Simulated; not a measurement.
# SrO (Fm-3m): Cd_Sr, q = +1, part 2 of 2

One charge state (+1) of a substitutional impurity in SrO (Fm-3m), run in a cell of 54 host atoms with 1 Sr taken out and 1 Cd put in.

Plane-wave PAW DFT, r2SCAN; relaxation and single points of a defect supercell at fixed charge in a uniform background.

So far: Starting point; Geometry, r2SCAN.

## (3) Single point

Level of this step: plane-wave PAW DFT, r2SCAN; single point of a charged defect supercell on the structure relaxed with r2SCAN; PAW set soft_1.

Defect states can disperse in a cell of this size, so the energy is taken again at a 2×2×2 shifted mesh, on the relaxed structure. This run also reports how far each state near the gap is spread, and the spin density at the nuclei.

The sampling is now a 2×2×2 shifted mesh.

The input, qp1_M1.point/input.yaml:

```yaml
crystal:
  checkpoint: "../qp1_M1.relax.run"
  host: checkpoint
total_charge: 1
basis:
  ecutwfc: 500
  xc_grid: 2
hamiltonian:
  xc: r2scan
  pseudopotentials: { kind: paw, paw: { folder: soft_1 } }
kpoints:
  mp_grid: { grid: [2, 2, 2], shift: [0.5, 0.5, 0.5] }
magnetization:
  spin_polarized: true
  initial_magnetization: 1
  spin_locking: { lock_magnetization: hard }
scf:
  occupations: { method: fermi_dirac, width: 0.01 }
  max_iter: 80
output:
  forces: true
  eigenvalues: true
  charged_corrections:
    epsilon: 3.86
    static_epsilon: 21.43
    defect_position: [0.5, 0.5, 0.5]
  eigenstates: { localisation: true }
  populations: true
  efg: {}
checkpoint:
  read: "../qp1_M1.relax.run"
  write: "../qp1_M1.point.run"
  compress: false
  write_wavefunctions: false
  write_every: 100000
```

Run with:

```sh
> dft run input.yaml --threads 4 --pin off --max-ram 15073MiB --backend cpu --events-out ev --progress --plain --runs-dir out
```

Numbers of over 12 decimals in the logs are rounded to 6 here.

The program printed:

```text
[...]
crystal.checkpoint: the structure is that of <dir>, a `relax` run, at its step 7: its result, under r2scan at a charge of 1 e; 54 atoms read, 0 with a starting moment; crystal.structure_sha256 for this input is
Sr, Cd: output.efg is read without spin–orbit coupling, which moves field gradients at and beside such atoms by some per cent and up to a factor of two; PAW files take it under magnetization.noncollinear and magnetization.spin_orbit
[...]
Crystal: 54 atoms, lattice volume = 927.516 Å³
Basis set: ecut = 500 eV, 23505 PW (Γ), exchange–correlation on 160×160×160 points (8 copies of the dense FFT grid, shifted against one another)
Bands: 275, of which v1, the nominal top of the filled ones, is band 221 counted from 1 (220 counted from 0)
Symmetry: 1 space group operations
[...]
k-points: 4 of 8 (time reversal used)
[...]
Stability of the state it starts from, as read at its close in the collinear treatment: not read, because the mixer in use, unlike msr1, does not test its closes by its own steps (another_mixer); its run was given moments
Starting moments: Σ|m| = 1 μB on 54 of 54 sites; this step starts from the density that it was given
[...]
SCF iter   1: F=—  HF=-116147.761258 eV  |F-HF|=—  |Δ(HF+E_count)|=         —  Δρ=1.98e-3 (↑2.61e-4 ↓1.98e-3)  dr2=2.68e-2  dr2_τ=3.55e-4  dr2_m=8.28e-3  M=1.000 μB ∫|m|=1.224 μB  β_m=1.20  ethr=5.57e-6  ⟨swp⟩=14.6  Hψ=21299  notcnv=0  defer=9
[...]
spin=Collinear: Kerker preconditioning applied to the charge; magnetization (m = ρ↑ − ρ↓) channel mixes plain (no charge-response kernel on spin).
SCF iter   2: F=—  HF=-116147.764863 eV  |F-HF|=—  |Δ(HF+E_count)|=   3.61e-3  Δρ=1.12e-3 (↑6.90e-4 ↓1.12e-3)  dr2=2.23e-2  dr2_τ=7.67e-5  dr2_m=4.75e-4  M=1.000 μB ∫|m|=1.223 μB  β_m=1.20  ethr=5.57e-6  ⟨swp⟩=2.6  Hψ=4141  notcnv=0  defer=192  κ⁻¹=1.0e0(r=1)
[...]
SCF iter  18: F=-116147.768992 eV  HF=-116147.768992 eV  |F-HF|=1.02e-10  |Δ(HF+E_count)|=   2.41e-8  Δρ=9.37e-7 (↑9.37e-7 ↓9.29e-7)  dr2=3.11e-8  dr2_τ=2.90e-10  dr2_m=4.15e-10  M=1.000 μB ∫|m|=1.219 μB  ethr=1.65e-11  ⟨swp⟩=3.4  Hψ=5146  notcnv=0
SCF 1 converged in 18 iterations: F = -116147.768992 eV  dr2 = 3.11e-8
[...]
this state was not tested for a lower state beside it, because the mixer in use, unlike msr1, does not test its closes by its own steps (another_mixer; see scf.mixing.algorithm and scf.lower_state_search)
SCF converged after 18 iterations
Magnetization: 1.0000 μB (221.0000 up, 220.0000 down)
Absolute magnetization: 1.2179 μB (∫|ρ↑−ρ↓|, with the PAW one-centre terms)
[...]
Per-site moments (μB) at R_I (Å): [(-0.000762772, 1.064082), (0.038572, 1.064038), (-0.00075473, 1.063736), [... 51 left out ...]
Free energy (F): -116147.768992 eV
[...]
Internal energy: -116147.758384 eV  (E = F + TS)
E sigma→0 (E₀):  -116147.763688 eV
Entropy (-TS):   -0.010608 eV (-0.196 meV/atom)
Fermi energy:    7.396266 (↑ 9.383989, ↓ 7.396266) eV
[...]
--- Forces (eV/Å), atoms counted from 1 ---
  atom   1  Sr     0.01070863     0.00307478    -0.00894315
  atom   2  O      0.00373183     0.00793901    -0.00212099
  [... 24 atoms left out ...]
  atom  27  Cd    -0.00273903    -0.00184613    -0.00098640
  [... 2 atoms left out ...]
  atom  30  O      0.00620037     0.00022814     0.01749404
  [... 3 atoms left out ...]
  atom  34  O      0.00333185     0.02144279     0.00078823
  [... 1 atom left out ...]
  atom  36  O     -0.01341295    -0.00225007    -0.00325256
  [... 2 atoms left out ...]
  atom  39  Sr    -0.01826377     0.01617020     0.00378830
  [... 3 atoms left out ...]
  atom  43  Sr    -0.00272501     0.00352848     0.00977598
  [... 1 atom left out ...]
  atom  45  Sr    -0.00637005     0.00594700     0.01016046
  atom  46  O      0.01490106     0.00704868     0.00217063
  [... 1 atom left out ...]
  atom  48  O     -0.00240782    -0.01312964    -0.00220995
  [... 3 atoms left out ...]
  atom  52  O     -0.00629770    -0.00254558    -0.01578091
  [... 2 atoms left out ...]
  max |Σ_I F_I| component: 7.03e-3 eV/Å
--- PAW observables at the nuclei: V_zz in 10²¹ V/m², potentials from the cell's mean, atoms counted from 1 ---
  [... 52 lines on atoms farther from the defect left out ...]
  atom  27  Cd V_zz =    +0.041005   η = 0.9019   by run symmetry: allowed
            electrostatic potential = -7706.636041 V   contact ρ = 1092673.336116 e/Å³   contact ρ_s (e/Å³): all electrons -0.764194, valence -0.728868
  [... 4 lines on atoms farther from the defect left out ...]
  atom  30  O  V_zz =    +4.930072   η = 0.0924   by run symmetry: allowed
[...]
atom  34  O  V_zz =    +4.850255   η = 0.0984   by run symmetry: allowed
[...]
atom  36  O  V_zz =    +4.916137   η = 0.0943   by run symmetry: allowed
[...]
atom  39  Sr V_zz =    +1.063869   η = 0.8663   by run symmetry: allowed
[...]
atom  43  Sr V_zz =    +1.051697   η = 0.8559   by run symmetry: allowed
[...]
atom  45  Sr V_zz =    +1.047629   η = 0.9120   by run symmetry: allowed
[...]
atom  46  O  V_zz =    +4.885223   η = 0.0962   by run symmetry: allowed
[...]
atom  48  O  V_zz =    +4.921724   η = 0.0935   by run symmetry: allowed
[...]
atom  52  O  V_zz =    +4.944902   η = 0.0924   by run symmetry: allowed
[...]
--- Charged-cell corrections in eV (Makov–Payne, q = +1.000 e, ε = 3.860 of the electrons, 21.430 with the ions) ---
[...]
E_corr1          = +0.552417  (monopole, q²α_M/2εL)
  F Makov-Payne    = n/a  (the rows are of the electrons' constant alone; dft place-levels tells what screens the charge)
[...]
--- Band table (eV; the first three rows and the last of 8) ---
[...]
[... further k-points left out ...]
--- Löwdin populations: 54 sites ---
  site symbol       q [e]    m [muB]
     0     Sr      8.3287    -0.0018
     1      O      7.3486     0.0407
  [... 24 atoms left out ...]
    26     Cd     18.6537    -0.0028
  [... 2 atoms left out ...]
    29      O      7.3159     0.0402
  [... 3 atoms left out ...]
    33      O      7.3168     0.0394
  [... 1 atom left out ...]
    35      O      7.3165     0.0391
  [... 2 atoms left out ...]
    38     Sr      8.3303    -0.0017
  [... 3 atoms left out ...]
    42     Sr      8.3304    -0.0017
  [... 1 atom left out ...]
    44     Sr      8.3303    -0.0017
    45      O      7.3166     0.0392
  [... 1 atom left out ...]
    47      O      7.3165     0.0390
  [... 3 atoms left out ...]
    51      O      7.3158     0.0404
  [... 2 atoms left out ...]
  spilling = 0.017022 (of n_electrons = 441.000000)
```

Elapsed: 6.6 min, on 4 threads of Arm Neoverse V1, shared host; peak memory 6.6 GiB; 25 min of CPU time.

Reading the cycles: dr2 is the Hartree energy of the density residual (eV), the measure of convergence; HF is the Harris–Foulkes estimate of the energy, which meets the free energy F at convergence.

Under r2SCAN at a 2×2×2 shifted mesh the largest force component on this structure is 0.02 eV/Å.

States next to the filling edge at the first k-point, on the run's own zero (eigenstates.tsv). The participation number counts the atoms that a state is spread over, of 54; bands count from 0.

| spin | band | energy (eV) | occupation | participation | largest share on | share |
| --- | --- | --- | --- | --- | --- | --- |
| down | 213 | 7.311 | 1.00 | 22.6 | O32 | 0.07 |
| down | 214 | 7.345 | 0.99 | 25.3 | O54 | 0.06 |
| down | 215 | 7.345 | 0.99 | 24.6 | O4 | 0.07 |
| down | 216 | 7.346 | 0.99 | 22.4 | O44 | 0.07 |
| down | 217 | 7.362 | 0.97 | 14.0 | O46 | 0.12 |
| down | 218 | 7.364 | 0.96 | 13.6 | O30 | 0.15 |
| down | 219 | 7.442 | 0.01 | 28.9 | O12 | 0.04 |
| down | 220 | 7.443 | 0.01 | 28.7 | O44 | 0.05 |
| down | 221 | 11.435 | 0.00 | 8.9 | Cd27 | 0.29 |
| down | 222 | 11.900 | 0.00 | 47.8 | Sr39 | 0.03 |
| down | 223 | 11.902 | 0.00 | 47.7 | Sr49 | 0.03 |
| up | 215 | 7.261 | 1.00 | 25.2 | O16 | 0.06 |
| up | 216 | 7.273 | 1.00 | 25.8 | O18 | 0.05 |
| up | 217 | 7.273 | 1.00 | 16.1 | O52 | 0.13 |
| up | 218 | 7.274 | 1.00 | 15.2 | O46 | 0.13 |
| up | 219 | 7.349 | 1.00 | 29.6 | O32 | 0.04 |
| up | 220 | 7.350 | 1.00 | 29.6 | O16 | 0.04 |
| up | 221 | 11.411 | 0.00 | 8.7 | Cd27 | 0.30 |
| up | 222 | 11.901 | 0.00 | 47.8 | Sr39 | 0.03 |
| up | 223 | 11.902 | 0.00 | 47.7 | Sr49 | 0.03 |
| up | 224 | 11.928 | 0.00 | 47.9 | Sr1 | 0.03 |
| up | 225 | 12.385 | 0.00 | 47.0 | Sr37 | 0.03 |

Löwdin populations of the atoms near the centre, and their excess over far atoms of the same element, which can also hold differences between inequivalent host sites (the log counts sites from 0):

| atom | distance from the centre (Å) | electrons | excess |
| --- | --- | --- | --- |
| Cd27 | 0.00 | 18.654 | - |
| O48 | 2.52 | 7.316 | -0.035 |
| O52 | 2.53 | 7.316 | -0.036 |
| O46 | 2.53 | 7.317 | -0.035 |
| O36 | 2.53 | 7.316 | -0.035 |
| O30 | 2.53 | 7.316 | -0.036 |
| O34 | 2.53 | 7.317 | -0.035 |
| Sr39 | 3.61 | 8.330 | 0.002 |

The largest moments in the atoms' spheres: O28 0.05, O54 0.04, O18 0.04, O22 0.04, O10 0.04, O50 0.04 μB.

Contact couplings A = (2/3) μ0 ge μB gN μN ρs / (2S h), for each element's most abundant magnetic isotope:

| atom | isotope | distance from the centre (Å) | contact spin density (e/Å³) | A (MHz) |
| --- | --- | --- | --- | --- |
| Cd27 | 111Cd | 0.00 | -0.764 | 107.8 |
| O28 | 17O | 4.47 | 0.0389 | -3.5 |
| O54 | 17O | 4.47 | 0.0383 | -3.4 |
| O18 | 17O | 4.47 | 0.0366 | -3.3 |
| O22 | 17O | 4.47 | 0.0364 | -3.3 |
| O10 | 17O | 4.46 | 0.0363 | -3.3 |
| O50 | 17O | 4.46 | 0.0363 | -3.3 |
| O42 | 17O | 4.46 | 0.0359 | -3.2 |
| O26 | 17O | 4.47 | 0.0356 | -3.2 |
| O44 | 17O | 5.77 | 0.0342 | -3.1 |

From the caveats of place-levels on the r2SCAN run of this state at a 2×2×2 shifted mesh, each cut to its opening words:

- charge +1 (1 μB): it parts from the run at its places by a charge that spreads by about 4.3 Å along one vector (1.5 Å or more is wide), by its potential at epsilon 3.86, taken [...]
- charge +1 (1 μB): a band-filling correction moves a carrier to the host's band edge, which changes its energy by -0.131 eV
- charge +1 (1 μB): its alignment with the host at atomic sites is doubtful: the cell is too small to show whether the defect's potential has decayed: take a larger one
- charge +1 (1 μB): flagged: stability check not made

## (4) Summary of results

```
charge                                                                 : +1
total moment                                                           : 1.00 μB, locked in the input
energy gained in the first finished relaxation of this state as set up : 0.56 eV, from the randomly displaced start
largest displacement from the ideal sites                              : 0.05 Å
neighbours of Cd27                                                     : O 2.52, O 2.52, O 2.53, O 2.53, O 2.53, O 2.54 Å
move of Cd27 off its site                                              : 0.00 Å
states at the filling edge                                             : filled in part
largest moment in an atom's sphere                                     : 0.05 μB on O28; 7 others come within a tenth of that
```

**Reading.** At charge +1 the cell relaxes by 0.56 eV from its start (a figure that depends in part on that start) in its first finished relaxation; after the last one (r2SCAN) atoms stand up to 0.05 Å from the ideal sites. place-levels (r2SCAN) holds charge +1 at 1 μB, and puts (+1/0) at 0.00 eV (with band filling) above the valence top, with a gap of 3.80 eV. The energy fell by 0.557 eV from the randomly displaced start; against the sites as typed, O48 ends farthest off, by 0.05 Å, once the mean shift is taken out. Against a neutral run at the same places, place-levels reads the difference in charge as wide (4.32 Å where it is widest against the cell, wide from 1.55 Å); the carrier so read can be that of either run. Under r2SCAN at a 2×2×2 shifted mesh, some levels at the filling edge are filled in part, under a smearing of 0.01 eV. Under r2SCAN at a 2×2×2 shifted mesh, the place-levels run that reads this state adds a band-filling term of -0.13 eV, which it does where it finds carriers beyond a band edge of the host. Under r2SCAN the spin or a carrier reads as spread out; as far as it is, those hyperfine couplings shrink as the cell grows and aren't those of a centre alone. Limits: r2SCAN makes the gap too small and tends to spread out bound carriers; spin–orbit coupling, which can matter with heavy atoms, is left out.

[Logs are printed without paths, hosts, clocks, repeated set-up lines and the standing remarks that a program may print on its own settings, such as how far it seeks lower states.]

[Hosts, paths, dates, database ids (printed as entryN), source tags and the programs' standing remarks are cut or masked in the printed files.]

[A defect's name tells the site on which it was built; relaxed atoms can leave that site.]

[For some hosts the program warned that the k-mesh of the response run may be too coarse for force constants and the static dielectric constant; such warnings are not shown here.]
